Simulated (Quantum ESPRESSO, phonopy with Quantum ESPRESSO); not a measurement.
# BP (F-43m): phonons against volume, part 6 of 9

Aim: how the vibrations of BP shift with volume, and the expansion that follows.

Experimental results on record:
- volume expansion coefficient 9.6 1e-6/K near room temperature (given in “Thermal expansion coefficients of high thermal conducting BAs and BP materials (three times its linear coefficient)”, 2019, arxiv:1906.04101)

Quantum ESPRESSO 7.5; DFT LDA, scalar-relativistic, plane waves, GBRV ultrasoft pseudopotentials.

So far. Step 5 (Born charges and dielectric tensor): The Born charges sum to zero within 0.0031 e; the rest is removed before use. Acoustic frequencies in this log differ from zero by the error of the sum rule, which ph.x does not impose. Step 6 (Forces on a displaced cell): At this level the gap is 1.16 eV on the k-mesh of the self-consistent run, which can miss the band edges.

## 8. Lattice dynamics at this volume, V/V0 1

This step: DFT LDA, scalar-relativistic, plane waves, GBRV ultrasoft pseudopotentials (phonopy with Quantum ESPRESSO 4.10.0 / 7.5).

It took 6 min on 8 threads of Intel Xeon 6975P-C (Granite Rapids), shared host; 47 min of CPU time.

This step gave:

```yaml
point_group: -43m
highest_frequency: 828.4 cm⁻¹
debye_temperature_from_the_second_moment: 1110 K
lowest_frequency_on_the_path: 0 cm⁻¹
zero_point_energy: 0.2055 eV/cell
gamma_frequencies: 0, 0, 0, 820.7, 820.7, 820.7 cm⁻¹ (negative: imaginary)
```

Phonopy, LO-TO term from ph.x's tensors. The phonon branches at the labelled points (cm⁻¹):

```
    point  branch 1  branch 2  branch 3  branch 4  branch 5  branch 6
        Γ         0         0         0       821       821       828
  halfway       238       238       370       773       773       824
        X       310       310       532       717       717       801
  halfway       308       341       518       710       720       802
        U       302       402       480       695       730       805
jump to K       302       402       480       695       730       805
  halfway       211       272       376       776       787       807
        Γ         0         0         0       821       821       828
  halfway       175       175       354       798       798       810
        L       223       223       513       775       777       777
  halfway       281       348       484       716       753       802
        W       353       401       456       699       721       802
  halfway       332       345       504       708       719       802
        X       310       310       532       717       717       801
```

The phonon branches as a text plot (rows in cm⁻¹):

```
    811 |**************************************      ************
    777 |    ***              ***            *********
    742 |       ***      *******                    *****
    708 |          ***********                        ***********
    673 |
    639 |
    604 |
    570 |
    535 |          ****                                        **
    500 |         *    ***                      *******      **
    466 |                 **                   *       ******
    431 |       **         *****             **
    397 |                ** **                         *****
    362 |     **        *       *           *         *   ***
    328 |             **      **                        **   ****
    293 |    *    **********     **        *         ***
    259 |       **          *****                   **
    224 |     **                *****          ******
    190 |  ***                           ** ***
    155 |                        ****      *
    121 |  **                      ***
     86 | *                          *  ***
     52 | *                          *  *
     17 |*                            **
         Γ           X  U|K            Γ         L        W     X
```

Harmonic. Thermo, by row:

```
T (K)  F_vib (meV/atom)  S (J/mol-atom/K)  C_V (J/mol-atom/K)
    0             102.7                 0                   0
   50             102.7             0.109               0.402
  100             102.5             1.082               2.997
  150             101.5             2.913               6.253
  200             99.38             5.145               9.371
  250             96.09             7.542               12.15
  300             91.56              9.97               14.47
  350             85.77             12.35               16.34
  400             78.78             14.63               17.82
  450             70.63              16.8               18.98
  500             61.39             18.85                19.9
  550             51.11             20.78               20.64
  600             39.87              22.6               21.23
  650             27.71             24.32               21.72
  700             14.68             25.95               22.12
  750              0.83             27.48               22.45
  800            -13.79             28.94               22.73
  850            -29.15             30.33               22.96
  900            -45.21             31.64               23.16
  950            -61.94              32.9               23.33
 1000            -79.31              34.1               23.48
```

The modes has structure finer than the step of the table below, so its rows give means over 50 cm⁻¹, whole bins alone (the curve runs from -10 to 863 cm⁻¹). Peaks (cm⁻¹: height): B 802.8: 0.0469; P 303.1: 0.0127, 467.8: 0.0133, 802.8: 0.00712.

Phonopy on the run's constants, 21x21x21 mesh, Gaussian sigma 6.2 cm⁻¹. The modes by wavenumber; means over each step; values in 1/cm⁻¹/cell:

```
wavenumber (cm⁻¹)        B        P
               50   3.8e-5   1.1e-4
              100   1.6e-4   4.8e-4
              150   4.1e-4  0.00125
              200  0.00108  0.00354
              250  0.00228  0.00817
              300  0.00258   0.0110
              350  0.00129  0.00657
              400   8.8e-4  0.00510
              450   6.1e-4  0.00816
              500   2.3e-4  0.00598
              550   1.5e-6   1.3e-4
              600        0        0
              650   1.2e-6        0
              700  0.00878   8.8e-4
              750   0.0175  0.00402
              800   0.0235  0.00446
```

No LO-TO term. The modes at Γ (shares of kinetic energy by element, %):

```
mode  frequency (cm⁻¹)  symmetry  B %  P %
   1               0.0        T2   26   74
   2               0.0        T2   26   74
   3               0.0        T2   26   74
   4             820.7        T2   74   26
   5             820.7        T2   74   26
   6             820.7        T2   74   26
```

Displacements in mode 4 (820.7 cm⁻¹), the largest set to 1:
```
B1   1.00  0.00  0.00
P2  -0.35  0.00  0.00
```

No mode is imaginary beyond numerical noise along the path.

The time given is that of the 2 pw.x runs on displaced cells behind this step.

The supercell is 7.8 Å across at its narrowest and was not tested against a larger one: only its own wavevectors are exact, and acoustic branches between them, with the entropy at low temperature, can be off.

## 9. Self-consistent run, V/V0 1.015

A tight ground state at this cell gives the energy of this member; its pressure is the stress at this cutoff, which can carry an offset from the finite basis.

This step: DFT LDA, scalar-relativistic, plane waves, GBRV ultrasoft pseudopotentials (Quantum ESPRESSO 7.5).

System of this step: BP. It takes space group F-43m (No. 216, cubic). The conventional cell has a = 4.516 Å, b = 4.516 Å, c = 4.516 Å, α = 90.00°, β = 90.00°, γ = 90.00°. Nearest to B lie 4 P at 1.96 Å. Nearest to P lie 4 B at 1.96 Å. Farther neighbours are not listed.

scf.in

```
 &control
    calculation='scf',
    prefix='x',
    outdir='./tmp',
    pseudo_dir='./pseudo',
    tprnfor=.true.,
    tstress=.true.,
 /
 &system
    ibrav=0,
    nat=2,
    ntyp=2,
    ecutwfc=40.0,
    ecutrho=240.0,
    occupations='fixed',
    nbnd=6,
 /
 &electrons
    conv_thr=1.0d-12,
    mixing_beta=0.7,
    electron_maxstep=100,
 /
ATOMIC_SPECIES
 B      10.8100  B.upf
 P      30.9738  P.upf
CELL_PARAMETERS angstrom
     0.000000000    2.257807050    2.257807050
     2.257807050    0.000000000    2.257807050
     2.257807050    2.257807050    0.000000000
ATOMIC_POSITIONS crystal
 B      0.000000000   0.000000000   0.000000000
 P      0.250000000   0.250000000   0.250000000
K_POINTS automatic
 12 12 12 0 0 0
```

The run is started by

```
$ OMP_NUM_THREADS=1 mpirun -n 8 pw.x -nk 8 -in scf.in > scf.out
```

What it wrote:

```text
[banner, memory and clock lines left out]
Program PWSCF v.7.5

     Message from routine setup:
     using ibrav=0 with symmetry is DISCOURAGED, use correct ibrav instead

     G-vector sticks info

     bravais-lattice index     =            0
     lattice parameter (alat)  =       6.0339  a.u.
     unit-cell volume          =     155.3413 (a.u.)^3
     number of atoms/cell      =            2
     number of atomic types    =            2
     number of electrons       =         8.00
[...]
atom    2 type  2   force =     0.00000000   -0.00000000    0.00000000

     Total force =     0.000000     Total SCF correction =     0.000000

     Computing stress (Cartesian axis) and pressure

          total   stress  (Ry/bohr**3)                   (kbar)     P=      -25.48
[...]
-0.00000000  -0.00017322   0.00000000           -0.00      -25.48        0.00
   0.00000000   0.00000000  -0.00017322            0.00        0.00      -25.48

     XML data file, charge density, pseudopotentials, collected wavefunctions
[key lines of the parts left out:]
!    total energy              =     -22.01022181 Ry
convergence has been achieved in  15 iterations
```

Wall time 1.9 s (8 MPI ranks); 13 s of CPU time.

At this level the gap is 1.16 eV on the k-mesh of the self-consistent run, which can miss the band edges.

## 10. Zone-centre response

In a polar crystal the Born charges and ε∞ give the long-range dipole term that a finite supercell misses. They are those of this k-mesh and were not tested on a denser one; where the gap is small they converge slowly, and the LO modes with them.

ph.in

```
phonons
 &inputph
    prefix='x',
    outdir='./tmp',
    fildyn='x.dyn',
    tr2_ph=1.0d-18,
    epsil=.true.,
 /
0.000000000 0.000000000 0.000000000
```

scf.in is that of step 9.

The run is started by

```
$ OMP_NUM_THREADS=1 mpirun -n 8 ph.x -nk 8 -in ph.in > ph.out
```

What it wrote:

```text
[banner, memory and clock lines left out]
Program PHONON v.7.5

     ./tmp/x.save/

     IMPORTANT: XC functional enforced from input :
     Exchange-correlation= PZ
                           (   1   1   0   0   0   0   0)
     Any further DFT definition will be discarded
     Please, verify this is what you really want

     G-vector sticks info

     Reading collected, re-writing distributed wavefunctions in ./tmp/

     Number and degeneracy of irreps per q-point
       N         xq(1)         xq(2)         xq(3)   N irreps
[...]
freq (    1) =      -0.222086 [THz] =      -7.407998 [cm-1]
     freq (    2) =      -0.222086 [THz] =      -7.407998 [cm-1]
     freq (    3) =      -0.222086 [THz] =      -7.407998 [cm-1]
     freq (    4) =      24.227577 [THz] =     808.144972 [cm-1]
     freq (    5) =      24.227577 [THz] =     808.144972 [cm-1]
     freq (    6) =      24.227577 [THz] =     808.144972 [cm-1]
 **************************************************************************

     Mode symmetry, T_d (-43m)  point group:

     freq (   1-   3) =         -7.4  [cm-1]   --> T_2  G_15 P_4   I+R
     freq (   4-   6) =        808.1  [cm-1]   --> T_2  G_15 P_4   I+R
```

Elapsed: 9.3 s, on 8 MPI ranks; 72 s of CPU time.

The Born charges sum to zero within 0.0030 e; the rest is removed before use. Acoustic frequencies in this log differ from zero by the error of the sum rule, which ph.x does not impose.

## 11. Forces on a displaced cell

One atom (for the harmonic constants) or a pair of atoms (for the cubic ones) is moved by a few hundredths of an ångström; the forces on all atoms give a column of force constants. The threshold is tight because the forces are small.

System of this step: BP. The cell holds 54 atoms: 27 B and 27 P. Cell: a = 9.579 Å, b = 9.579 Å, c = 9.579 Å, α = 60.0°, β = 60.0°, γ = 60.0°. It derives from BP, repeated 3×3×3.

disp-00001.in

```
 &control
    calculation='scf',
    prefix='x',
    outdir='./tmp',
    pseudo_dir='./pseudo',
    tprnfor=.true.,
    disk_io='none',
 /
 &system
    ibrav=0,
    nat=54,
    ntyp=2,
    ecutwfc=40.0,
    ecutrho=240.0,
    occupations='fixed',
    nbnd=110,
 /
 &electrons
    conv_thr=1.0d-11,
    mixing_beta=0.7,
    electron_maxstep=100,
 /
ATOMIC_SPECIES
 B      10.8100  B.upf
 P      30.9738  P.upf
CELL_PARAMETERS angstrom
     0.000000000    6.773421149    6.773421149
     6.773421149    0.000000000    6.773421149
     6.773421149    6.773421149    0.000000000
ATOMIC_POSITIONS crystal
 B      0.002087887   0.000000000   0.000000000
 B      0.333333333   0.000000000   0.000000000
 B      0.666666667   0.000000000   0.000000000
 B      0.000000000   0.333333333   0.000000000
 B      0.333333333   0.333333333   0.000000000
 B      0.666666667   0.333333333   0.000000000
 B      0.000000000   0.666666667   0.000000000
 B      0.333333333   0.666666667   0.000000000
 B      0.666666667   0.666666667   0.000000000
 B      0.000000000   0.000000000   0.333333333
 B      0.333333333   0.000000000   0.333333333
 B      0.666666667   0.000000000   0.333333333
 B      0.000000000   0.333333333   0.333333333
 B      0.333333333   0.333333333   0.333333333
 B      0.666666667   0.333333333   0.333333333
 B      0.000000000   0.666666667   0.333333333
 B      0.333333333   0.666666667   0.333333333
 B      0.666666667   0.666666667   0.333333333
 B      0.000000000   0.000000000   0.666666667
 B      0.333333333   0.000000000   0.666666667
 B      0.666666667   0.000000000   0.666666667
 B      0.000000000   0.333333333   0.666666667
 B      0.333333333   0.333333333   0.666666667
 B      0.666666667   0.333333333   0.666666667
 B      0.000000000   0.666666667   0.666666667
 B      0.333333333   0.666666667   0.666666667
 B      0.666666667   0.666666667   0.666666667
 P      0.083333333   0.083333333   0.083333333
 P      0.416666667   0.083333333   0.083333333
 P      0.750000000   0.083333333   0.083333333
 P      0.083333333   0.416666667   0.083333333
 P      0.416666667   0.416666667   0.083333333
 P      0.750000000   0.416666667   0.083333333
 P      0.083333333   0.750000000   0.083333333
 P      0.416666667   0.750000000   0.083333333
 P      0.750000000   0.750000000   0.083333333
 P      0.083333333   0.083333333   0.416666667
 P      0.416666667   0.083333333   0.416666667
 P      0.750000000   0.083333333   0.416666667
 P      0.083333333   0.416666667   0.416666667
 P      0.416666667   0.416666667   0.416666667
 P      0.750000000   0.416666667   0.416666667
 P      0.083333333   0.750000000   0.416666667
 P      0.416666667   0.750000000   0.416666667
 P      0.750000000   0.750000000   0.416666667
 P      0.083333333   0.083333333   0.750000000
 P      0.416666667   0.083333333   0.750000000
 P      0.750000000   0.083333333   0.750000000
 P      0.083333333   0.416666667   0.750000000
 P      0.416666667   0.416666667   0.750000000
 P      0.750000000   0.416666667   0.750000000
 P      0.083333333   0.750000000   0.750000000
 P      0.416666667   0.750000000   0.750000000
 P      0.750000000   0.750000000   0.750000000
K_POINTS automatic
 3 3 3 0 0 0
```

The run is started by

```
$ OMP_NUM_THREADS=1 mpirun -n 4 pw.x -nk 4 -in disp-00001.in > disp-00001.out
```

What it wrote:

```text
[banner, memory and clock lines left out]
Program PWSCF v.7.5

     Message from routine setup:
     using ibrav=0 with symmetry is DISCOURAGED, use correct ibrav instead

     G-vector sticks info

     bravais-lattice index     =            0
     lattice parameter (alat)  =      18.1018  a.u.
     unit-cell volume          =    4194.2164 (a.u.)^3
     number of atoms/cell      =           54
     number of atomic types    =            2
     number of electrons       =       216.00
[...]
atom    1 type  1   force =    -0.00041509   -0.01080459   -0.01080459
     atom    2 type  1   force =     0.00029003    0.00039641    0.00039641
     atom    3 type  1   force =    -0.00028737    0.00038016    0.00038016
[...]
atom   53 type  2   force =     0.00009013   -0.00002217   -0.00002217
     atom   54 type  2   force =     0.00000003   -0.00002209   -0.00002209

     Total force =     0.017861     Total SCF correction =     0.000006
     Message from routine punch:
     Nothing written, as per user request (disk_io='none')
[key lines of the parts left out:]
!    total energy              =    -594.27412485 Ry
convergence has been achieved in  16 iterations
```

It took 5.4 min on 4 MPI ranks; 22 min of CPU time.

## 12. Lattice dynamics at this volume, V/V0 1.015

This step: DFT LDA, scalar-relativistic, plane waves, GBRV ultrasoft pseudopotentials (phonopy with Quantum ESPRESSO 4.10.0 / 7.5).

It took 5.7 min on 8 threads.

No mode is imaginary beyond numerical noise along the path. The highest zone-centre mode (no LO–TO term) moved by -1.5 % for a volume change of +1.5 %.

The time given is that of the 2 pw.x runs on displaced cells behind this step.

## 13. Self-consistent run, V/V0 0.985

A tight ground state at this cell gives the energy of this member; its pressure is the stress at this cutoff, which can carry an offset from the finite basis.

This step: DFT LDA, scalar-relativistic, plane waves, GBRV ultrasoft pseudopotentials (Quantum ESPRESSO 7.5).

System of this step: BP. The structure is cubic, space group F-43m (No. 216). Conventional cell: a = 4.471 Å, b = 4.471 Å, c = 4.471 Å, α = 90.00°, β = 90.00°, γ = 90.00°. B has 4 P at 1.94 Å nearest. Nearest to P lie 4 B at 1.94 Å. Farther neighbours are not listed.

scf.in, as its differences from that of step 10:

```diff
@@ -26,5 +26,5 @@
 CELL_PARAMETERS angstrom
-     0.000000000    2.257807050    2.257807050
-     2.257807050    0.000000000    2.257807050
-     2.257807050    2.257807050    0.000000000
+     0.000000000    2.235339817    2.235339817
+     2.235339817    0.000000000    2.235339817
+     2.235339817    2.235339817    0.000000000
 ATOMIC_POSITIONS crystal
```

The run is started by

```
$ OMP_NUM_THREADS=1 mpirun -n 8 pw.x -nk 8 -in scf.in > scf.out
```

What it wrote:

```text
[banner, memory and clock lines left out]
Program PWSCF v.7.5

     Message from routine setup:
     using ibrav=0 with symmetry is DISCOURAGED, use correct ibrav instead

     G-vector sticks info

     bravais-lattice index     =            0
     lattice parameter (alat)  =       5.9739  a.u.
     unit-cell volume          =     150.7500 (a.u.)^3
     number of atoms/cell      =            2
     number of atomic types    =            2
     number of electrons       =         8.00
[...]
atom    2 type  2   force =    -0.00000000   -0.00000000   -0.00000000

     Total force =     0.000000     Total SCF correction =     0.000000

     Computing stress (Cartesian axis) and pressure

          total   stress  (Ry/bohr**3)                   (kbar)     P=       27.10
[...]
-0.00000000   0.00018423   0.00000000           -0.00       27.10        0.00
   0.00000000   0.00000000   0.00018423            0.00        0.00       27.10

     XML data file, charge density, pseudopotentials, collected wavefunctions
[key lines of the parts left out:]
!    total energy              =     -22.01020428 Ry
convergence has been achieved in  14 iterations
```

Elapsed: 1.8 s, on 8 MPI ranks; 13 s of CPU time.

The run ends at a pressure of 2.71 GPa.

## 14. Born charges and dielectric tensor

In a polar crystal the Born charges and ε∞ give the long-range dipole term that a finite supercell misses. They are those of this k-mesh and were not tested on a denser one; where the gap is small they converge slowly, and the LO modes with them.

ph.in is that of step 10.

scf.in is that of step 13.

The run is started by

```
$ OMP_NUM_THREADS=1 mpirun -n 8 ph.x -nk 8 -in ph.in > ph.out
```

What it wrote:

```text
[banner, memory and clock lines left out]
Program PHONON v.7.5

     ./tmp/x.save/

     IMPORTANT: XC functional enforced from input :
     Exchange-correlation= PZ
                           (   1   1   0   0   0   0   0)
     Any further DFT definition will be discarded
     Please, verify this is what you really want

     G-vector sticks info

     Reading collected, re-writing distributed wavefunctions in ./tmp/

     Number and degeneracy of irreps per q-point
       N         xq(1)         xq(2)         xq(3)   N irreps
[...]
freq (    1) =       0.041532 [THz] =       1.385346 [cm-1]
     freq (    2) =       0.041532 [THz] =       1.385346 [cm-1]
     freq (    3) =       0.041532 [THz] =       1.385346 [cm-1]
     freq (    4) =      24.973279 [THz] =     833.018928 [cm-1]
     freq (    5) =      24.973279 [THz] =     833.018928 [cm-1]
     freq (    6) =      24.973279 [THz] =     833.018928 [cm-1]
 **************************************************************************

     Mode symmetry, T_d (-43m)  point group:

     freq (   1-   3) =          1.4  [cm-1]   --> T_2  G_15 P_4   I+R
     freq (   4-   6) =        833.0  [cm-1]   --> T_2  G_15 P_4   I+R
```

It took 9.2 s on 8 MPI ranks.

The Born charges sum to zero within 0.0031 e; the rest is removed before use. Acoustic frequencies in this log differ from zero by the error of the sum rule, which ph.x does not impose.

(Continued in part 7 of 9.)

[Logs are printed without paths, hosts, clocks, repeated set-up lines and the standing remarks that a program may print on its own settings, such as how far it seeks lower states.]

[Hosts, paths, dates, database ids (printed as entryN), source tags and the programs' standing remarks are cut or masked in the printed files.]

[A step with changed settings may run another functional than the one named; its input shows which.]

[Of the runs on displaced cells, only some may be shown.]
